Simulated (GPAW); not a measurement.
# Dielectric function and optical constants of BeS

Aim: the dielectric function of BeS, and the optical constants that follow from it. The cell comes from an older database entry, whose edges can differ from later determinations, mostly by under a per cent.

Program: GPAW 26.7.0. Level of theory: DFT, PBE, plane-wave PAW (GPAW data sets), scalar-relativistic, RPA, optical limit. Results are calculated unless marked as measured.

The database entry behind the starting cell differs from later determinations by our own check (0.1 to 0.3 % short, probably kX units), so it need not match the best structure at ambient conditions.

## (1) The starting structure

Symmetry: F-43m, No. 216, cubic system. Conventional cell: a = 4.850 Å, b = 4.850 Å, c = 4.850 Å, α = 90.00°, β = 90.00°, γ = 90.00°. Nearest to S lie 4 Be at 2.10 Å. Nearest to Be lie 4 S at 2.10 Å. Farther neighbours and most contacts between anions are not listed.

## (2) Ground state

The self-consistent density comes first; it also tells whether there is a gap, which decides the occupations and the need for a Drude term.

This step: DFT, PBE, plane-wave PAW (GPAW data sets), scalar-relativistic, ground state (GPAW 26.7.0).

gs.py reads:

```python
from ase import Atoms
from ase.dft.bandgap import bandgap
from gpaw import GPAW, PW, FermiDirac

atoms = Atoms(['S', 'Be'],
              cell=[[0.000000000000, 2.425000000000, 2.425000000000],
                    [2.425000000000, 0.000000000000, 2.425000000000],
                    [2.425000000000, 2.425000000000, 0.000000000000]],
              scaled_positions=[[0.750000000000, 0.750000000000, 0.750000000000],
                                [0.000000000000, 0.000000000000, 0.000000000000]],
              pbc=[True, True, True])
atoms.calc = GPAW(mode=PW(500), xc='PBE', kpts={'size': (8, 8, 8), 'gamma': True},
                  occupations=FermiDirac(0.05), maxiter=150, txt='gs.txt')
print('energy (eV)', atoms.get_potential_energy())
print('Fermi level (eV)', atoms.calc.get_fermi_level())
print('valence electrons', atoms.calc.get_number_of_electrons())
print('gap (eV)', bandgap(atoms.calc, output=None)[0])
print('direct gap (eV)', bandgap(atoms.calc, direct=True, output=None)[0])
atoms.calc.write('gs.gpw')
```

Started as:

```console
$ OMP_NUM_THREADS=1 python gs.py
```

Numbers of over 12 decimals in the logs are rounded to 6 here.

The program printed:

```text
__  _  _
 | _ |_)|_||  |
 |__||  | ||/\| - 26.7.0

Versions:
  Python: 3.12.14
  ASE:    3.29.0
  Numpy:  2.5.5
  Scipy:  1.18.1
  Libxc:  7.0.0

Input parameters:
  mode=PW(ecut=500.0),
  kpts=MonkhorstPack(size=(8, 8, 8), gamma=True),
  maxiter=150,
  occupations=Occupations(name='fermi-dirac', width=0.05, fixmagmom=False),
  xc=XC(name='PBE')

Diagonalizing LCAO Hamiltonian
Converting LCAO to pw mode

                   S

       Be

Atoms  # Å, Bohr magnetons
|   | symbol |        x |        y |        z |    initial magnetic moments |
| 0 |      S | 3.637500 | 3.637500 | 3.637500 | ( 0.0000,  0.0000,  0.0000) |
| 1 |     Be | 0.000000 | 0.000000 | 0.000000 | ( 0.0000,  0.0000,  0.0000) |

Unit cell  # Å
| periodic |        x |        y |        z |  lengths |    angles |
|      yes | 0.000000 | 2.425000 | 2.425000 | 3.429468 | 60.000000 |
|      yes | 2.425000 | 0.000000 | 2.425000 | 3.429468 | 60.000000 |
|      yes | 2.425000 | 2.425000 | 0.000000 | 3.429468 | 60.000000 |

Number of symmetries: 24
Symmetry operations  # r_c * U_cc + t_c -> r_c
|    | kind |            matrix            |
|  0 |  E   |  1, 0, 0,  0, 1, 0,  0, 0, 1 |
|  1 |  σ   |  1, 0, 0,  0, 0, 1,  0, 1, 0 |
|  2 |  σ   |  1, 0,-1,  0, 1,-1,  0, 0,-1 |
|  3 |  C3  |  1, 0,-1,  0, 0,-1,  0, 1,-1 |
|  4 |  C3  |  1,-1, 0,  0,-1, 1,  0,-1, 0 |
|  5 |  σ   |  1,-1, 0,  0,-1, 0,  0,-1, 1 |
|  6 |  σ   |  0, 1, 0,  1, 0, 0,  0, 0, 1 |
|  7 |  C3  |  0, 1, 0,  0, 0, 1,  1, 0, 0 |
|  8 |  C2  |  0, 1,-1,  1, 0,-1,  0, 0,-1 |
|  9 |  S4  |  0, 1,-1,  0, 0,-1,  1, 0,-1 |
| 10 |  C3  |  0, 0, 1,  1, 0, 0,  0, 1, 0 |
| 11 |  σ   |  0, 0, 1,  0, 1, 0,  1, 0, 0 |
| 12 |  S4  |  0, 0,-1,  1, 0,-1,  0, 1,-1 |
| 13 |  C3  |  0, 0,-1,  0, 1,-1,  1, 0,-1 |
| 14 |  S4  |  0,-1, 1,  1,-1, 0,  0,-1, 0 |
| 15 |  C2  |  0,-1, 1,  0,-1, 0,  1,-1, 0 |
| 16 |  C3  |  0,-1, 0,  1,-1, 0,  0,-1, 1 |
| 17 |  S4  |  0,-1, 0,  0,-1, 1,  1,-1, 0 |
| 18 |  S4  | -1, 1, 0, -1, 0, 1, -1, 0, 0 |
| 19 |  C3  | -1, 1, 0, -1, 0, 0, -1, 0, 1 |
| 20 |  C3  | -1, 0, 1, -1, 1, 0, -1, 0, 0 |
| 21 |  S4  | -1, 0, 1, -1, 0, 0, -1, 1, 0 |
| 22 |  σ   | -1, 0, 0, -1, 1, 0, -1, 0, 1 |
| 23 |  C2  | -1, 0, 0, -1, 0, 1, -1, 1, 0 |

BZ-sampling:
  Number of BZ points: 512
  Number of IBZ points: 29

  Monkhorst-Pack size: [8, 8, 8]
  Monkhorst-Pack shift: [0.0625, 0.0625, 0.0625]

K-points  # in reciprocal-cell coordinates
|     |                                coordinates |     weight |
|   0 | (  0.00000000,   0.00000000,   0.00000000) | 0.00195312 |
|   1 | (  0.12500000,   0.12500000,   0.00000000) | 0.01171875 |
|   2 | (  0.12500000,   0.12500000,   0.12500000) | 0.01562500 |
|   3 | (  0.25000000,   0.12500000,   0.12500000) | 0.02343750 |
|   4 | (  0.25000000,   0.25000000,   0.00000000) | 0.01171875 |
|   5 | (  0.25000000,   0.25000000,   0.12500000) | 0.04687500 |
|   6 | (  0.25000000,   0.25000000,   0.25000000) | 0.01562500 |
|   7 | (  0.37500000,   0.25000000,  -0.37500000) | 0.04687500 |
|   8 | (  0.37500000,   0.25000000,   0.12500000) | 0.04687500 |
|   9 | (  0.37500000,   0.25000000,   0.25000000) | 0.04687500 |
| ... |                                            |            |
|  28 | (  0.50000000,   0.50000000,   0.50000000) | 0.00781250 |

Plane wave coefficients: 740
Cutoff: 500.0 eV

Spin-components: 1 (collinear spins)
Bands:           8
Projectors:      8
Spin-degeneracy: 2
Datatype:        complex128

Parallelization:
  kpt:    1
  domain: 1
  band:   1

Density:
  Valence electrons: 8.0
  Components: 1
  Grid points: [18 18 18]
  Charge: 0.0  # |e|

Potential:
  Grid points: [18 18 18]

species:
  S:
    name:    Sulfur
    id:
    Z:       16.0
    valence: 6
    core:    10
    charge:  0.0  # [|e|]
    compensation charges:
      type: gauss
      rc: 0.24  # [Å]
      lmax: 2
    cutoffs:
      filter: 1.77  # [Å]
      core: 1.66  # [Å]
    projectors
    | kind |    occ | energy [eV] | rcut [Å] |
    |   3s |  2.000 |     -17.254 |    0.974 |
    |   3p |  4.000 |      -7.008 |    0.979 |
    |    s |        |       9.957 |    0.974 |
    |    p |        |      20.203 |    0.979 |
    |    d |        |       0.000 |    0.900 |

    Using partial waves for S as LCAO basis

  Be:
    name:    Beryllium
    id:
    Z:       4.0
    valence: 2
    core:    2
    charge:  0.0  # [|e|]
    compensation charges:
      type: gauss
      rc: 0.25  # [Å]
      lmax: 2
    cutoffs:
      filter: 1.42  # [Å]
      core: 1.77  # [Å]
    projectors
    | kind |    occ | energy [eV] | rcut [Å] |
    |   2s |  2.000 |      -5.610 |    0.794 |
    |   2p |  0.000 |      -2.018 |    0.794 |
    |    s |        |      21.602 |    0.794 |

    Using partial waves for Be as LCAO basis

Reference energy: -11255.804871  # eV

eigensolver:
  PPCG
  Converge bands: occupied
  niter=2

density mixing:
  MSR1-Mixer
  Pratt-step length: 0.05
  Maximum mixing coefficient: 0.75
  Old densities: 10
  SVD Regularization: 0.005
  Good broyden scale: 1.0
  Trust region scale: 1.0
  Backstep threshold: 4.0
  History deletion threshold: 6.0
  Fourier metric: weight=20.0, sigma=0.015

occupation numbers:
  Fermi-Dirac:
    width: 0.0500  # eV

poisson solver:
  ecut: 4000.0  # eV

xc functional:
  name: PBE with 2 nearest neighbor stencil

convergence criteria:
- Maximum [total energy] change in last 3 cyles: 0.0005 eV / valence electron
- Maximum integral of absolute [dens]ity change: 0.0001 electrons / valence electron
- Maximum integral of absolute [eigenst]ate change: 4e-08 eV^2 / valence electron
maximum number of iterations: 150

SCF iterations
|iter     |      energy | eigst |  dens |
|iter:   1||  -10.036568 | -0.09 |       |
|iter:   2||  -10.021500 | -2.33 | -0.93 |
|iter:   3||   -9.914361 | -1.99 | -0.96 |
|iter:   4||   -9.917405 | -3.03 | -1.57 |
|iter:   5||   -9.917951c| -4.34 | -2.17 |
|iter:   6||   -9.917996c| -5.53 | -2.76 |
|iter:   7||   -9.917997c| -7.05 | -3.72 |
|iter:   8||   -9.917998c| -8.04c| -4.18c|

Converged in 8 steps
SCF loop duration: 3.571 s (0.446 s/step)
Energy contributions relative to reference atoms: (reference = -11255.804871)

Energy contributions:
  Kinetic:          11.751271
  Coulomb:         -10.800081
  Zero:             -0.002675
  External:          0.000000
  Xc:              -10.866512
  Entropy:          -0.000000
  Spinorbit:         0.000000
  ----------------------------
  Free energy:      -9.917998
  Extrapolated:     -9.917998

dipole moment: (-1.681659, -1.681659, -1.681659)  # |e|*Ang

Fermi level: 6.560
Eigenvalues  # (at kpt = [0.000, 0.000, 0.000])
| band index |      eig [eV] | occ [0-2] |
|          0 |        -9.013 |     2.000 |
|          1 |         4.692 |     2.000 |
|          2 |         4.692 |     2.000 |
|          3 |         4.692 |     2.000 |
|          4 |        10.337 |     0.000 |
|          5 |        10.337 |     0.000 |
|          6 |        10.337 |     0.000 |
|          7 |        10.567 |     0.000 |

Gap: 3.103 eV
Transition (v -> c):
  (s=0, k=0, n=3, [0.00, 0.00, 0.00]) -> (s=0, k=24, n=4, [0.50, 0.50, 0.00])
Direct/indirect transitions are different
Direct gap: 5.644 eV
Transition at: (s=0, k=0, n=3, [0.00, 0.00, 0.00])

--- standard output ---
energy (eV) -9.917998
Fermi level (eV) 6.560038
valence electrons 8.0
gap (eV) 3.103316
direct gap (eV) 5.644377
```

It took 5.7 s on 1 thread of Intel Xeon at 2.70GHz, shared host; peak memory 0.13 GiB.

Numbers from this step:

- energy: -9.918 eV
- Fermi energy: 6.560 eV
- gap on the k-mesh: 3.103 eV
- direct gap on the mesh: 5.644 eV
- electrons: 8

There is a gap, 3.10 eV on this mesh (points off the mesh can give less), so no carriers' term is needed.

## (3) Bands for the response

At the fixed density, many empty bands are solved on the mesh of the response, since the spectrum sums over them.

This step: DFT, PBE, plane-wave PAW (GPAW data sets), scalar-relativistic, bands at fixed density (GPAW 26.7.0).

nscf.py reads:

```python
from ase.dft.bandgap import bandgap
from gpaw import GPAW, FermiDirac

calc = GPAW('gs.gpw').fixed_density(kpts={'size': (12, 12, 12), 'gamma': True}, nbands=26, convergence={'bands': 20},
                                    occupations=FermiDirac(0.001), txt='nscf.txt')
print('gap (eV)', bandgap(calc, output=None)[0])
print('direct gap (eV)', bandgap(calc, direct=True, output=None)[0])
print('top band over the Fermi level (eV)', min(calc.get_eigenvalues(kpt=k)[19] for k in range(len(calc.get_ibz_k_points()))) - calc.get_fermi_level())
calc.write('full.gpw', mode='all')
```

Started as:

```console
$ OMP_NUM_THREADS=1 python nscf.py
```

The program printed:

```text
Diagonalizing LCAO Hamiltonian
Converting LCAO to pw mode
convergence criteria:
- Maximum integral of absolute [eigenst]ate change: 4e-08 eV^2 / valence electron
maximum number of iterations: 150

SCF iterations
|iter     |      energy | eigst |  dens |
|iter:   1||             | +3.21 |       |
|iter:   2||             | +1.53 |       |
|iter:   3||             | -0.82 |       |
|iter:   4||             | -2.51 |       |
|iter:   5||             | -4.36 |       |
|iter:   6||             | -5.88 |       |
|iter:   7||             | -7.20 |       |
|iter:   8||             | -8.18c|       |
SCF steps: 8
  __  _  _
 | _ |_)|_||  |
 |__||  | ||/\| - 26.7.0

Versions:
  Python: 3.12.14
  ASE:    3.29.0
  Numpy:  2.5.5
  Scipy:  1.18.1
  Libxc:  7.0.0

Input parameters:
  mode=PW(ecut=500.0),
  convergence={'bands': 20},
  gpts=array([18, 18, 18]),
  kpts=MonkhorstPack(size=(12, 12, 12), gamma=True),
  maxiter=150,
  nbands=26,
  occupations=Occupations(name='fermi-dirac', width=0.001, fixmagmom=False),
  parallel={},
  xc=XC(name='PBE')

--- standard output ---
gap (eV) 3.103316
direct gap (eV) 5.644377
top band over the Fermi level (eV) 27.399291
```

Run time: 26 s. Hardware: 1 thread; peak memory 0.16 GiB.

## (4) Dielectric function, RPA

Transitions between filled and empty bands, summed over the zone, give the optical response, so mesh, band count and broadening shape it.

The induced potential is part of this response.

This step: DFT, PBE, plane-wave PAW (GPAW data sets), scalar-relativistic, RPA, optical limit (GPAW 26.7.0).

df.py reads:

```python
from gpaw.response.df import DielectricFunction

df = DielectricFunction('full.gpw', frequencies={'type': 'nonlinear', 'domega0': 0.03, 'omega2': 8},
                        ecut=50,
                        eta=0.15,
                        nbands=20,
                        txt='df.txt')
for direction in ['x', 'z']:
    df.get_dielectric_function(xc='RPA', direction=direction, filename=f'df_{direction}.csv')
```

Started as:

```console
$ OMP_NUM_THREADS=1 python df.py
```

The program printed:

```text
Using integrator: PointIntegrator
NonLinearFrequencyDescriptor(from 0.000 to 47.253 eV, 458 points)
Nonperiodic BCs:  [False False False]
Using integrator: PointIntegrator
NonLinearFrequencyDescriptor(from 0.000 to 47.253 eV, 458 points)
Nonperiodic BCs:  [False False False]

Calculating chi0 body with:
    Ground state adapter containing:
    Number of spins: 1
    Number of kpoints: 1728
    Number of irreducible kpoints: 72
    Number of completely occupied states: 4
    Number of partially occupied states: 4

    Linear response parametrization:
    q_c: [0.0, 0.0, 0.0]
    Number of frequency points: 458
    Planewave cutoff: 50.0
    Number of bands: 20
    Number of planewaves: 15
    Broadening (eta): 0.15

Integrating chi0 body.

Symmetries of q_c:
    Direct symmetries (Uq -> q): 24
    Indirect symmetries (TUq -> q): 24
In total 48 allowed symmetries.

72 groups of equivalent kpoints. 95.833333% reduction.

Integral kind: spectral function

Calculating chi0 optical extensions with:
    Ground state adapter containing:
    Number of spins: 1
    Number of kpoints: 1728
    Number of irreducible kpoints: 72
    Number of completely occupied states: 4
    Number of partially occupied states: 4

    Linear response parametrization:
    Number of frequency points: 458
    Planewave cutoff: 50.0
    Number of bands: 20
    Number of planewaves: 15
    Broadening (eta): 0.15
Integrating chi0 head and wings.

Symmetries of q_c:
    Direct symmetries (Uq -> q): 24
    Indirect symmetries (TUq -> q): 24
In total 48 allowed symmetries.

72 groups of equivalent kpoints. 95.833333% reduction.

Integral kind: spectral function wings
```

It took 5.3 s on 1 thread; peak memory 0.17 GiB.

This step gave:

- electronic dielectric constant ε∞, mean over x, y and z (by symmetry where fewer were run): 4.943
- main peak of Im epsilon, first axis: 6.914 eV

Values under the direct gap are tails of Lorentzian lines. Table of Im ε, E ∥ x or z by photon energy; read off at these points:

```csv
photon energy (eV),"Im ε, E ∥ x or z"
0.00,0
0.50,0.0101
1.00,0.0209
1.50,0.0330
2.00,0.0474
2.50,0.0656
3.00,0.0900
3.50,0.125
4.00,0.181
4.50,0.280
5.00,0.508
5.50,1.54
6.00,6.41
6.50,11.2
6.93,14.8
7.00,14.1
7.50,11.7
8.00,8.31
8.50,6.16
9.00,5.00
9.50,5.69
10.00,4.47
10.50,2.35
11.00,1.87
11.50,2.64
12.00,2.46
12.50,1.81
13.00,1.55
13.50,1.72
```

Re ε, E ∥ x or z against photon energy:

photon energy (eV), Re ε, E ∥ x or z and a bar from the least value:
```
      0.0        4.9 ################
      0.5        5.0 ################
      1.0        5.0 ################
      1.5        5.1 ################
      2.0        5.2 ################
      2.5        5.4 #################
      3.0        5.7 #################
      3.5        6.0 ##################
      4.0        6.5 ###################
      4.5        7.3 #####################
      5.0        8.5 #######################
      5.5       11.0 ############################
      6.0       12.0 ##############################
      6.5       10.6 ###########################
      7.0        2.9 ############
      7.5        1.4 #########
      8.0       -1.9 ##
      8.5       -3.0 
      9.0       -1.3 ###
      9.5       -1.3 ####
     10.0       -3.1 
     10.5       -2.5 #
     11.0       -1.2 ####
     11.5       -0.8 ####
     12.0       -1.1 ####
     12.5       -1.3 ###
     13.0       -0.7 #####
     13.5       -1.2 ####
```

Refractive index n and extinction k against photon energy:

```csv
photon energy (eV),n,k
0.0,2.22,0
0.5,2.23,0.00227
1.0,2.24,0.00466
1.5,2.26,0.00730
2.0,2.29,0.0104
2.5,2.33,0.0141
3.0,2.38,0.0189
3.5,2.46,0.0255
4.0,2.56,0.0353
4.5,2.70,0.0520
5.0,2.92,0.0870
5.5,3.33,0.232
6.0,3.58,0.895
6.5,3.61,1.55
7.0,2.95,2.40
7.5,2.57,2.27
8.0,1.82,2.28
8.5,1.38,2.23
9.0,1.39,1.80
9.5,1.51,1.88
10.0,1.09,2.06
10.5,0.682,1.72
11.0,0.709,1.32
11.5,0.985,1.34
12.0,0.887,1.39
12.5,0.677,1.33
13.0,0.710,1.09
13.5,0.671,1.28
```

The loss function −Im 1/ε at q → 0, E ∥ x or z has structure finer than the step of the table below, so its rows give means over 0.5 eV, whole bins alone (the curve runs from 0 to 14.0 eV). Peaks (eV: height): 11.25: 0.431, 13.00: 0.540.

Values under the direct gap are tails of Lorentzian lines. The loss function −Im 1/ε at q → 0, E ∥ x or z by energy loss; means over each step:

```csv
energy loss (eV),"loss function −Im 1/ε at q → 0, E ∥ x or z"
0.5,4.1e-4
1.0,8.3e-4
1.5,0.00127
2.0,0.00173
2.5,0.00223
3.0,0.00280
3.5,0.00345
4.0,0.00424
4.5,0.00532
5.0,0.00710
5.5,0.0137
6.0,0.0331
6.5,0.0470
7.0,0.0693
7.5,0.0854
8.0,0.108
8.5,0.138
9.0,0.187
9.5,0.167
10.0,0.153
10.5,0.205
11.0,0.366
11.5,0.364
12.0,0.339
12.5,0.378
13.0,0.507
13.5,0.419
```

Values under the direct gap are tails of Lorentzian lines. The Im ε, E ∥ x or z by photon energy; read off at these points:

```csv
photon energy (eV),without local fields,with local fields
0.00,0,0
0.50,0.0127,0.0101
1.00,0.0263,0.0209
1.50,0.0415,0.0330
2.00,0.0598,0.0474
2.50,0.0830,0.0656
3.00,0.114,0.0900
3.50,0.160,0.125
4.00,0.232,0.181
4.50,0.362,0.280
5.00,0.662,0.508
5.50,2.03,1.54
6.00,8.57,6.41
6.50,15.1,11.2
6.87,19.2,14.7
6.93,19.2,14.8
7.00,18.1,14.1
7.50,16.0,11.7
8.00,9.97,8.31
8.50,6.53,6.16
9.00,5.99,5.00
9.50,6.14,5.69
10.00,3.80,4.47
10.50,2.10,2.35
11.00,2.05,1.87
11.50,2.82,2.64
12.00,2.33,2.46
12.50,1.52,1.81
13.00,1.60,1.55
13.50,1.20,1.72
```

At chosen wavelengths:

```csv
wavelength (nm),n,k,R (%),1/α
1064,2.24,0.005,14.7,15 µm
800,2.26,0.008,15.0,8.4 µm
633,2.28,0.010,15.3,5.0 µm
532,2.31,0.013,15.7,3.3 µm
365,2.44,0.024,17.5,1.2 µm
308,2.56,0.036,19.2,681 nm
248,2.92,0.087,24.0,227 nm
```

Below the direct gap, k and the depth come from the tails of the Lorentzian lines, not from transitions.

Rows near the edge hang on the gap, which this functional as a rule makes too small, and phonon-assisted absorption is left out.

## (5) Summary of results

- electronic dielectric constant ε∞, mean over x, y and z (by symmetry where fewer were run) (RPA): 4.94
- main peak of Im epsilon, first axis: 6.91 eV

In words: At this level (PBE, RPA) BeS has ε∞ = 4.94 and n = 2.23 at 1550 nm, and Im ε peaks at 6.9 eV. On the mesh the gap is 3.10 eV and the least direct gap 5.64 eV, so on this mesh the band edges lie at different points. Local fields change the static value along x from 5.67 to 4.94 (-13 %). Distinct maxima of Im ε, read by a parabola through the highest points, lie at 6.91 eV (15), 7.60 eV (12), 9.65 eV (5.9) and 11.53 eV (2.7). Excitons and phonon-assisted transitions are missing; PBE gaps are as a rule too small, which pulls the onset down and ε∞ up. The sum runs over mesh points, so small or evenly spaced maxima can still be ripples of the mesh.

[Machine, clock and banner lines and Python warnings are left out of the logs.]

[Logs are printed without paths, hosts, clocks, repeated set-up lines and the standing remarks that a program may print on its own settings, such as how far it seeks lower states.]

[Hosts, paths, dates, database ids (printed as entryN), source tags and the programs' standing remarks are cut or masked in the printed files.]
